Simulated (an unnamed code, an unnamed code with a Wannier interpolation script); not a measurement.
In doubt: one-shot GW on d or f shells is unsure, so the values of those runs are not to be relied on.

Rows from a G0W0 calculation on AgNO3 (R3c) (unnamed code; G0W0 on LDA, plane waves, PAW; 4×4×4 mesh, 479 empty bands, screening to 140 eV), in eV. Spin-orbit coupling is left out.

```
row                        k  band  start       Σx  Σc at the solution      Vxc
  A    (0.250, 0.250, 0.250)    c1  7.408  -15.060              -3.292  -19.539
  B    (0.250, 0.250, 0.250)    v1  5.499  -33.899               4.914  -28.206
  C  (0.000, -0.500, -0.500)    c2  8.651  -16.916              -3.809  -21.905
  D  (0.000, -0.500, -0.500)    c1  7.964  -14.665              -3.852  -19.816
  E    (0.250, 0.250, 0.250)    c2  7.618  -11.938              -3.854  -16.939
  F  (0.000, -0.500, -0.500)    v1  5.805  -31.714               4.942  -26.041
```

Question: Work out each quasiparticle level and how far it moved.

The quasiparticle equation reads E = start + Σx + Σc(E) − Vxc.

```
row  E (eV)  shift (eV)
  A   8.595      +1.188
  B   4.721      −0.779
  C   9.830      +1.179
  D   9.262      +1.298
  E   8.765      +1.147
  F   5.073      −0.731
```

The gap over the computed points goes from 1.60 eV to 3.52 eV.

Limits: not at the basis limit; d shell near the gap, gap tends to lie low; no spin-orbit coupling.

The run (unnamed code, G0W0, LDA, AgNO3, 10 atoms, k-mesh 4×4×4, cutoff 420 eV, 479 empty bands, screening cutoff 140 eV, contour deformation) took 23 min on 8 threads of Arm Neoverse V1, shared host.

[Paths, hosts, dates, memory and timing lines, banners, echoed tables and standing remarks are left out of the program output.]

[Logs are printed without paths, hosts, clocks, repeated set-up lines and the standing remarks that a program may print on its own settings, such as how far it seeks lower states.]

[Runs of the session that timed out or met a known fault of the program may be left out.]

[Hosts, paths, dates, database ids (printed as entryN), source tags and the programs' standing remarks are cut or masked in the printed files.]
